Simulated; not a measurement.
# A Hubbard U under G0W0: BaTiO3 (Barioperovskite)

How do the start's gap and the G0W0 gap of BaTiO3 (Barioperovskite) follow the U on Ti d?

Main program and level: unnamed code; G0W0 on a series of starts, plane waves, PAW.

## 1. Starting point

The structure is orthorhombic, space group Amm2 (No. 38). The conventional cell has a = 3.986 Å, b = 5.674 Å, c = 5.690 Å, α = 90.00°, β = 90.00°, γ = 90.00°. Ba has 12 O at 2.77 to 2.92 Å nearest. Ti has 6 O at 1.93 to 2.09 Å nearest. Nearest to O lie 2 Ti at 2.00 Å and 4 Ba at 2.77 to 2.92 Å. Nearest to O lie 2 Ti at 1.93 to 2.09 Å and 4 Ba at 2.81 to 2.84 Å. Farther neighbours and most contacts between anions are not listed.

The cell and positions come from the Crystallography Open Database and are kept as given unless a step says otherwise. Spin-orbit coupling is left out unless a step names it.

## 2. Start LDA

G0W0 replaces the xc potential by the self-energy, built once from these orbitals. Only a window of levels is corrected, while the sums run over the empty bands that the input names. This step takes PAW set soft_1 files.

This step: G0W0 on LDA, plane waves, PAW; PAW set soft_1.

Input file input.yaml:

```yaml
crystal:
  lattice:
    - [3.9855, 0.0, 0.0]
    - [0.0, 2.8369, 2.84515]
    - [0.0, -2.8369, 2.84515]
  atoms:
    - { symbol: Ba, position: [0.0, 0.0, 0.0] }
    - { symbol: Ti, position: [0.5, 0.5124, 0.5124] }
    - { symbol: O, position: [0.0, 0.4874, 0.4874] }
    - { symbol: O, position: [0.5, 0.50524, 0.99184] }
    - { symbol: O, position: [0.5, 0.99184, 0.50524] }
kpoints:
  mp_grid: { grid: [4, 4, 4] }
hamiltonian:
  xc: lda
  pseudopotentials: { kind: paw, paw: { folder: soft_1 }, xc_functional: pbe }
scf:
  occupations: { method: fixed }
gw:
  n_empty_bands: 268
  ecut_chi: 150.0
  qp_bands: [v2, c2]
  qp_kpoints: band_edges
  screening: { model: contour_deformation }
```

Run with:

```sh
$ dft run input.yaml --threads 4 --pin off --max-ram 138240MiB --backend cuda --events-out ev --progress --plain --runs-dir out --devices 1 --max-vram 26GiB
```

Numbers of over 12 decimals in the logs are rounded to 6 here.

Output:

```text
GPUs: using 1 of 1 available (devices: 1).
Engine: dft, x86_64-unknown-linux-gnu
Pseudopotentials: kind: paw
Pseudopotential: Ba, paw, valence charge 10, recommended cutoff 420 eV (normal), soft_1/Ba.paw
Pseudopotential: Ti, paw, valence charge 12, recommended cutoff 420 eV (normal), soft_1/Ti.paw
Pseudopotential: O, paw, valence charge 6, recommended cutoff 420 eV (normal), soft_1/O.paw
Functional definition: SPW92
  exchange = slater_x
  correlation = pw_c
device memory: the entry about to start is reckoned to put 0.7 GiB on a device that reports 64.7 GiB free (of which the cap on the GPU budget leaves the run 26.0 GiB)
GPU FFT provider: cuFFT
GPU libraries: cuBLAS 13.8.2, cuFFT 12.4.0, cuSOLVER 12.3.4
Crystal: 5 atoms, lattice volume = 64.337 Å³
Basis set: ecut = 420 eV, 1249 PW (Γ)
Bands: 25, of which v1, the nominal top of the filled ones, is band 20 counted from 1 (19 counted from 0)
Symmetry: 4 space group operations
Space group: Amm2 (ITA 38), of the structure as read, at distance tolerance 4.0e-5 Å
k-points: 21 of 64 (time reversal used)
Non-local potential: Ba, projectors of the file, l = 0: 3, l = 1: 2, l = 2: 2, l = 3: 2
Non-local potential: Ti, projectors of the file, l = 0: 3, l = 1: 2, l = 2: 3, l = 3: 1
Non-local potential: O, projectors of the file, l = 0: 2, l = 1: 2, l = 2: 1
PAW form: soft (Blöchl's): semilocal exchange-correlation on the pseudo side does not see the compensation charge
PAW frozen core: Ba, regenerated for the run's functional, and the local potential with it (the file was generated under x = pbe(κ = 0.804, μ = 0.219515), c = pbe(β = 0.066725))
PAW frozen core: Ti, regenerated for the run's functional, and the local potential with it (the file was generated under x = pbe(κ = 0.804, μ = 0.219515), c = pbe(β = 0.066725))
PAW frozen core: O, regenerated for the run's functional, and the local potential with it (the file was generated under x = pbe(κ = 0.804, μ = 0.219515), c = pbe(β = 0.066725))
PAW one-centre angular grid: Ba, 194 points (default); XC on 64 Gauss nodes
PAW one-centre angular grid: Ti, 590 points (default); XC on 64 Gauss nodes
PAW one-centre angular grid: O, 110 points (default); XC on 64 Gauss nodes
Initial density: superposition of atomic densities (chi_scale 0.1, normalization cell, long waves kept (reshape's long-wave potential 0.00 eV rms))
Initial wavefunctions: pseudopotential atomic-orbital guess
GPU buffer pool allocated for 19683 grid points (all kernels)
GPU transforms: local potential and band sums: pruned to the plane-wave sphere, on 27×27×27
Functional: x = slater, c = lda
SCF iter   1: F=—  HF=-9905.087786 eV  |F-HF|=—  |Δ(HF+E_count)|=         —  Δρ=5.70e-2  dr2=2.16e0  ethr=3.10e-3  ⟨swp⟩=4.7  Hψ=2018  notcnv=0  defer=37
preconditioner: auto → Resta (q_TF=auto, 2.521 Å⁻¹)  ε∞=5.9  [insulator: Δε(μ)=2.146 eV  Ē_g=11.424 eV  n_scr=18 (ndim 8)  ℏωp=25.4 eV  f_vac=0.000  ε∞_Penn≈5.9]
SCF iter   2: F=—  HF=-9904.632504 eV  |F-HF|=—  |Δ(HF+E_count)|=   4.55e-1  Δρ=2.29e-2  dr2=4.79e-1  ethr=3.10e-3  ⟨swp⟩=2.5  Hψ=991  notcnv=0  defer=23
SCF iter   3: F=—  HF=-9904.552068 eV  |F-HF|=—  |Δ(HF+E_count)|=   8.04e-2  Δρ=1.32e-2  dr2=1.11e-1  ethr=1.20e-3  ⟨swp⟩=2.1  Hψ=878  notcnv=0  defer=42
SCF iter   4: F=—  HF=-9904.537481 eV  |F-HF|=—  |Δ(HF+E_count)|=   1.46e-2  Δρ=8.82e-3  dr2=5.57e-2  ethr=2.77e-4  ⟨swp⟩=2.2  Hψ=963  notcnv=0  defer=42
SCF iter   5: F=—  HF=-9904.528190 eV  |F-HF|=—  |Δ(HF+E_count)|=   9.29e-3  Δρ=3.14e-3  dr2=7.18e-3  ethr=1.39e-4  ⟨swp⟩=2.0  Hψ=720  notcnv=0  defer=56
SCF iter   6: F=—  HF=-9904.526865 eV  |F-HF|=—  |Δ(HF+E_count)|=   1.33e-3  Δρ=8.47e-4  dr2=5.00e-4  ethr=1.80e-5  ⟨swp⟩=2.2  Hψ=747  notcnv=0  defer=63
SCF iter   7: F=—  HF=-9904.526777 eV  |F-HF|=—  |Δ(HF+E_count)|=   8.73e-5  Δρ=2.26e-4  dr2=2.85e-5  ethr=1.25e-6  ⟨swp⟩=2.1  Hψ=767  notcnv=0  defer=57
[...]
[... further progress lines ...]
device memory: the entry about to start is reckoned to put 0.3 GiB on a device that reports 77.6 GiB free (of which the cap on the GPU budget leaves the run 26.0 GiB)
NSCF: frozen V_eff on 1 k-points
device memory: the entry about to start is reckoned to put 0.3 GiB on a device that reports 77.6 GiB free (of which the cap on the GPU budget leaves the run 26.0 GiB)
NSCF: frozen V_eff on 1 k-points
SCF converged after 9 iterations
Free energy (F): -9904.526772 eV
Harris-Foulkes:  -9904.526772 eV  (|F-HF|=2.18e-10)
Internal energy: -9904.526772 eV  (E = F + TS)
E sigma→0 (E₀):  -9904.526772 eV
Fermi energy:    9.842753 eV
--- Per-component energies (eV) ---
  E_band       = -153.150068
  E_kinetic    = 940.970516
  E_local      = -2186.889026  (includes V_loc(G=0)·N_el)
  E_nonlocal   = 320.222209
  E_hartree    = 834.067114
  E_xc         = -525.722366
  E_vxc        = -548.840154  (∫ρ·V_xc dr)
  E_paw        = -6472.819775  (= ΣΔE_a)
  E_vpaw       = -346.749880  (= ΣTr[D̂ρ^β])
  E_aug_tail   = 0.002247  (compensation charges beyond the density's cutoff)
  E_ewald      = -2815.256928
  E_core_change = 0.899235  (= ΣΔE_core)
  E_smearing   = -0.000000  (= −TS)
  E_closure    = -0.000000  (closes the sum)
  Σ components = -9904.526772   (vs F -9904.526772, Δ=0.00e0)
--- Band table (eV; the first three rows and the last of 21) ---
  k-point 0: bands = [... 16 lower, 8.7190, 9.5275, 9.6386, 9.6850, 11.6643, 11.7283, 11.8924, 13.9450, ... 1 higher]
  k-point 1: bands = [... 16 lower, 8.3931, 8.6264, 9.2677, 9.3741, 11.8258, 12.6127, 12.6681, 13.9792, ... 1 higher]
  k-point 2: bands = [... 16 lower, 7.9946, 8.1633, 9.0570, 9.1397, 11.8912, 13.3826, 13.4106, 13.9760, ... 1 higher]
  k-point 20: bands = [... 16 lower, 7.5059, 9.7964, 9.8326, 9.8428, 14.0196, 14.0614, 14.0720, 16.5054, ... 1 higher]
--- G₀W₀: contour deformation, 7 samples at zero and on the imaginary axis and 1 off it, 64 q-points, 268 empty bands' worth ---
  eigenvalues of the whole cell's RPA ε∞ on this k-mesh (on a slab, of 1 + 4πα/V) = 6.4968, 6.5629, 6.6239; static W/v taken at q = 0 is 0.152417
  gw.qp_kpoints: band_edges: 15 of 21 stored k-points solved, in 1 pass; an edge of the gap read off the rows below is read off those points alone
    valence top: of the k-points left out ik 17 came nearest to being solved in a further pass, in band 19 (counted from 1, as in the quasiparticle table): it holds the edge there only if its correction is more favourable than any solved in that band by at least 0.544 eV; those differ by 0.095 eV
    conduction bottom: of the k-points left out ik 4 came nearest to being solved in a further pass, in band 21 (counted from 1, as in the quasiparticle table): it holds the edge there only if its correction is more favourable than any solved in that band by at least 0.999 eV; those differ by 0.073 eV
    ik  band        ε_KS         Σx   Σc(E_QP)       V_xc       Z   E_QP_lin       E_QP  E_QP is
     0    19      9.6386   -25.8682     4.2424   -21.4135  0.7203     9.4255     9.4263  root
     0    20      9.6850   -25.9730     4.3017   -21.4534  0.7205     9.4662     9.4671  root
     0    21     11.6643   -12.6281    -6.5660   -20.5685  0.7322    13.0825    13.0387  root
     0    22     11.7283   -12.7556    -6.4562   -20.5747  0.7316    13.1343    13.0912  root
     1    19      9.2677   -25.2933     4.0816   -21.0113  0.7173     9.0665     9.0674  root
     1    20      9.3741   -25.6735     4.2863   -21.1666  0.7180     9.1524     9.1534  root
     1    21     11.8258   -13.0246    -6.5401   -20.9389  0.7282    13.2450    13.1999  root
     1    22     12.6127   -14.0439    -6.5783   -21.9609  0.7103    14.0017    13.9513  root
     2    19      9.0570   -25.4351     4.3000   -20.8992  0.7153     8.8200     8.8212  root
     2    20      9.1397   -25.7349     4.4652   -21.0156  0.7159     8.8842     8.8856  root
     2    21     11.8912   -13.1351    -6.6602   -21.1889  0.7254    13.3325    13.2847  root
     2    22     13.3826   -14.7206    -7.1640   -23.2286  0.6857    14.7932    14.7266  root
     3    19      8.8480   -24.9533     4.0274   -20.7228  0.7156     8.6439     8.6448  root
     3    20      9.3733   -25.4052     4.4727   -20.6839  0.7110     9.1233     9.1248  root
[...]
18    22     13.7098   -14.7167    -7.4957   -23.5477  0.6771    15.1187    15.0451  root
    20    19      9.8326   -25.7586     4.6443   -20.8921  0.7103     9.6093     9.6103  root
    20    20      9.8428   -25.7535     4.6365   -20.8970  0.7103     9.6217     9.6228  root
    20    21     14.0196   -14.6747    -7.8461   -23.8503  0.6660    15.4293    15.3492  root
    20    22     14.0614   -14.7010    -7.9241   -23.9546  0.6632    15.4733    15.3910  root
```

Elapsed: 12 s, on 1 × NVIDIA H100 80GB HBM3 (shared by 3 runs) with 4 threads of AMD EPYC 7R13 (Zen 3), shared host; peak memory 1.4 GiB; 18 s of CPU time.

In the SCF lines HF is the Harris–Foulkes energy and dr2 the Hartree energy of the density residual, in eV; the loop may stop once dr2 is under the threshold and the program's other checks hold. Hψ counts applications of the Hamiltonian.

This step gave:

| Quantity | Value |
| --- | --- |
| bands summed | 288 |
| RPA ε∞ on this mesh (eigenvalues) | 6.497, 6.563, 6.624 |
| plane waves in the screening matrix | 255 |
| q-points in the mesh | 64 |
| G0W0 gap on the mesh | 3.416 eV |
| k of the valence top | -0.5, -0.5, -0.5 |
| k of the conduction bottom | 0, 0, 0 |
| starting gap on the mesh | 1.822 eV |
| Z at the valence top | 0.7103 |
| Z at the conduction bottom | 0.7322 |
| least direct G0W0 gap on the computed points | 3.572 eV |

The gap on the mesh goes from 1.82 eV to 3.42 eV, a correction of +1.59 eV. Between the two edge states, bare exchange in place of the xc potential would open the gap by 12.80 eV, and correlation takes back 11.20 eV.

## 3. Start LDA+U(Ti-d,1)

A Hubbard term shifts the chosen shell in the start, and with it the screening and the orbitals.

This step: G0W0 on LDA+U, plane waves, PAW; PAW set soft_1.

Changes to input.yaml since step 2:

```diff
@@ -15,2 +15,5 @@
   xc: lda
+  hubbard:
+    projectors: ortho-atomic
+    sites: [{ species: Ti, l: d, u_eff: 1.0 }]
   pseudopotentials: { kind: paw, paw: { folder: soft_1 }, xc_functional: pbe }
```

Output:

```text
GPUs: using 1 of 1 available (devices: 1).
[...]
GPU FFT provider: cuFFT
GPU libraries: cuBLAS 13.8.2, cuFFT 12.4.0, cuSOLVER 12.3.4
Crystal: 5 atoms, lattice volume = 64.337 Å³
Basis set: ecut = 420 eV, 1249 PW (Γ)
Bands: 25, of which v1, the nominal top of the filled ones, is band 20 counted from 1 (19 counted from 0)
[... 1 set-up line as in the run before ...]
[...]
k-points: 21 of 64 (time reversal used)
[...]
GPU buffer pool allocated for 19683 grid points (all kernels)
[...]
SCF iter   1: F=—  HF=-9904.242490 eV  |F-HF|=—  |Δ(HF+E_count)|=         —  Δρ=5.72e-2  dr2=2.39e0  ethr=3.10e-3  ⟨swp⟩=4.8  Hψ=2022  notcnv=0  defer=40
[...]
SCF iter   9: F=-9903.630691 eV  HF=-9903.630691 eV  |F-HF|=8.84e-9  |Δ(HF+E_count)|=   1.49e-8  Δρ=4.94e-6  dr2=1.68e-8  ethr=2.50e-10  ⟨swp⟩=7.7  Hψ=2038  notcnv=0
SCF 1 converged in 9 iterations: F = -9903.630691 eV  dr2 = 1.68e-8
[...]
Occupation matrices written to <dir>
[...]
0    19      9.6717   -25.8860     4.2534   -21.3952  0.7227     9.4331     9.4342  root
     0    20      9.7166   -25.9818     4.3050   -21.4374  0.7229     9.4760     9.4771  root
     0    21     11.8008   -12.5814    -6.5610   -20.3381  0.7324    13.0272    12.9966  root
     0    22     11.8618   -12.6957    -6.4628   -20.3491  0.7318    13.0828    13.0524  root
     1    19      9.3069   -25.3322     4.1116   -20.9810  0.7198     9.0662     9.0673  root
     1    20      9.4060   -25.6793     4.2910   -21.1406  0.7204     9.1570     9.1582  root
     1    21     11.9552   -12.9559    -6.5492   -20.7095  0.7284    13.1915    13.1596  root
     1    22     12.7171   -13.9588    -6.5958   -21.7587  0.7111    13.9590    13.9212  root
[...]
20    19      9.8750   -25.7856     4.6499   -20.8914  0.7131     9.6294     9.6306  root
    20    20      9.8854   -25.7820     4.6432   -20.8965  0.7131     9.6419     9.6432  root
    20    21     14.0804   -14.6087    -7.8167   -23.6626  0.6687    15.3816    15.3176  root
    20    22     14.1233   -14.6357    -7.8921   -23.7652  0.6660    15.4265    15.3608  root
[key lines of the parts left out:]
SCF converged after 9 iterations
Free energy (F): -9903.630691 eV
Fermi energy:    9.885445 eV
```

Elapsed: 13 s, on 1 × NVIDIA H100 80GB HBM3 (shared by 3 runs) with 4 threads; peak memory 1.4 GiB; 25 s of CPU time.

Numbers from this step:

```yaml
bands_summed: 288
rpa_eps_infinity_on_this_mesh_eigenvalues: 6.340, 6.394, 6.455
plane_waves_in_the_screening_matrix: 255
q_points_in_the_mesh: 64
g0w0_gap_on_the_mesh: 3.353 eV
k_of_the_valence_top: -0.5, -0.5, -0.5
k_of_the_conduction_bottom: 0, 0, 0
starting_gap_on_the_mesh: 1.915 eV
z_at_the_valence_top: 0.7131
z_at_the_conduction_bottom: 0.7324
least_direct_g0w0_gap_on_the_computed_points: 3.519 eV
```

Against the run with 4×4×4 mesh, 268 empty bands, screening to 150 eV, PAW set soft_1 files on LDA, the gap moves by −0.06 eV, while the start moved by +0.09 eV.

## 4. Start LDA+U(Ti-d,3)

Changes to input.yaml since step 3:

```diff
@@ -17,3 +17,3 @@
     projectors: ortho-atomic
-    sites: [{ species: Ti, l: d, u_eff: 1.0 }]
+    sites: [{ species: Ti, l: d, u_eff: 3.0 }]
   pseudopotentials: { kind: paw, paw: { folder: soft_1 }, xc_functional: pbe }
```

Output:

```text
GPUs: using 1 of 1 available (devices: 1).
[...]
GPU FFT provider: cuFFT
GPU libraries: cuBLAS 13.8.2, cuFFT 12.4.0, cuSOLVER 12.3.4
Crystal: 5 atoms, lattice volume = 64.337 Å³
Basis set: ecut = 420 eV, 1249 PW (Γ)
Bands: 25, of which v1, the nominal top of the filled ones, is band 20 counted from 1 (19 counted from 0)
[... 1 set-up line as in the run before ...]
[...]
k-points: 21 of 64 (time reversal used)
[...]
1    22     12.9481   -13.7774    -6.6370   -21.3137  0.7128    13.8661    13.8474  root
[...]
20    19      9.9625   -25.8436     4.6612   -20.8902  0.7190     9.6687     9.6703  root
    20    20      9.9735   -25.8432     4.6570   -20.8958  0.7189     9.6814     9.6831  root
    20    21     14.2173   -14.4624    -7.7661   -23.2522  0.6736    15.2786    15.2410  root
    20    22     14.2623   -14.4917    -7.8360   -23.3522  0.6713    15.3252    15.2867  root
[key lines of the parts left out:]
SCF converged after 9 iterations
Free energy (F): -9901.876371 eV
Fermi energy:    9.973492 eV
```

The job ended after 15 s (1 × NVIDIA H100 80GB HBM3 (shared by 3 runs) with 4 threads; peak memory 1.4 GiB).

This step gave:

* bands summed: 288
* RPA ε∞ on this mesh (eigenvalues): 6.048, 6.080, 6.143
* plane waves in the screening matrix: 255
* G0W0 gap on the mesh: 3.220 eV
* k of the valence top: -0.5, -0.5, -0.5
* k of the conduction bottom: 0, 0, 0
* starting gap on the mesh: 2.127 eV
* least direct G0W0 gap on the computed points: 3.407 eV

Against the run with 4×4×4 mesh, 268 empty bands, screening to 150 eV, PAW set soft_1 files on LDA+U(Ti-d,1), the gap moves by −0.13 eV, while the start moved by +0.21 eV.

## 5. Start LDA+U(Ti-d,8)

Changes to input.yaml since step 4:

```diff
@@ -17,3 +17,3 @@
     projectors: ortho-atomic
-    sites: [{ species: Ti, l: d, u_eff: 3.0 }]
+    sites: [{ species: Ti, l: d, u_eff: 8.0 }]
   pseudopotentials: { kind: paw, paw: { folder: soft_1 }, xc_functional: pbe }
```

Output:

```text
GPUs: using 1 of 1 available (devices: 1).
[...]
GPU FFT provider: cuFFT
GPU libraries: cuBLAS 13.8.2, cuFFT 12.4.0, cuSOLVER 12.3.4
Crystal: 5 atoms, lattice volume = 64.337 Å³
Basis set: ecut = 420 eV, 1249 PW (Γ)
Bands: 25, of which v1, the nominal top of the filled ones, is band 20 counted from 1 (19 counted from 0)
[... 1 set-up line as in the run before ...]
[...]
k-points: 21 of 64 (time reversal used)
[...]
1    22     13.6802   -13.7758    -6.6692   -20.5394  0.7201    13.7748    13.7746  root
[...]
20    19     10.1939   -26.0102     4.6904   -20.8888  0.7347     9.7598     9.7629  root
    20    20     10.2064   -26.0192     4.6929   -20.8957  0.7347     9.7728     9.7758  root
    20    21     14.6924   -14.0020    -7.6615   -21.9638  0.6867    14.9951    14.9928  root
    20    22     14.7396   -14.0430    -7.7221   -22.0652  0.6847    15.0420    15.0397  root
[key lines of the parts left out:]
SCF converged after 9 iterations
Free energy (F): -9897.747268 eV
Fermi energy:    10.206441 eV
```

Wall time 17 s (1 × NVIDIA H100 80GB HBM3 (shared by 3 runs) with 4 threads); peak memory 1.4 GiB.

Numbers from this step:

* bands summed: 288
* RPA ε∞ on this mesh (eigenvalues): 5.447, 5.459, 5.522
* plane waves in the screening matrix: 255
* G0W0 gap on the mesh: 2.874 eV
* k of the valence top: -0.5, -0.5, -0.5
* k of the conduction bottom: 0, 0, 0
* starting gap on the mesh: 2.844 eV
* least direct G0W0 gap on the computed points: 3.115 eV

Against the run with 4×4×4 mesh, 268 empty bands, screening to 150 eV, PAW set soft_1 files on LDA+U(Ti-d,3), the gap moves by −0.35 eV, while the start moved by +0.72 eV.

## 6. The series

All with 4×4×4 mesh, 268 empty bands, screening to 150 eV, PAW set soft_1 files. Times are wall times on 1 × NVIDIA H100 80GB HBM3 (shared by 3 runs) with 4 threads of AMD EPYC 7R13 (Zen 3), shared host, good to a factor of about two.

```tsv
U on Ti d (eV)	starting gap (eV)	G0W0 gap (eV)	shift (eV)	mean RPA ε∞	time
0	1.82	3.42	+1.59	6.56	12 s
1	1.92	3.35	+1.44	6.40	13 s
3	2.13	3.22	+1.09	6.09	15 s
8	2.84	2.87	+0.03	5.48	17 s
```

## 7. Outcome

```
LDA           : start 1.82 eV, G0W0 3.42 eV
LDA+U(Ti-d,1) : start 1.92 eV, G0W0 3.35 eV
LDA+U(Ti-d,3) : start 2.13 eV, G0W0 3.22 eV
LDA+U(Ti-d,8) : start 2.84 eV, G0W0 2.87 eV
known limits  : not at the basis limit; no spin-orbit coupling; coarse k mesh
```

**Reading.** From 0 to 8 eV the starting gap changes by +1.02 eV and the G0W0 gap by −0.54 eV, while the mean ε∞ goes from 6.56 to 5.48. At 8 eV the correction is only +0.03 eV: that start nearly reproduces itself. Bands and cutoff are finite, so the gap is not at the basis limit. The miss can reach some tenths of an eV and take either sign; the mesh is an error of its own. The 4×4×4 mesh is coarse for this cell (its supercell is 16 Å along the shortest edge). The RPA ε∞ on it, from the LDA start, is 6.50, 6.56 and 6.62; such meshes misread the long-range screening, most where the gap is narrow. The many-body steps are scalar-relativistic: spin-orbit coupling is not in them.

[Paths, hosts, dates, memory and timing lines, banners, echoed tables and standing remarks are left out of the program output.]

[Logs are printed without paths, hosts, clocks, repeated set-up lines and the standing remarks that a program may print on its own settings, such as how far it seeks lower states.]

[Runs of the session that timed out or met a known fault of the program may be left out.]

[Cells called generated may have been cut or substituted from an entry of the Crystallography Open Database or the Materials Project.]

[Hosts, paths, dates, database ids (printed as entryN), source tags and the programs' standing remarks are cut or masked in the printed files.]
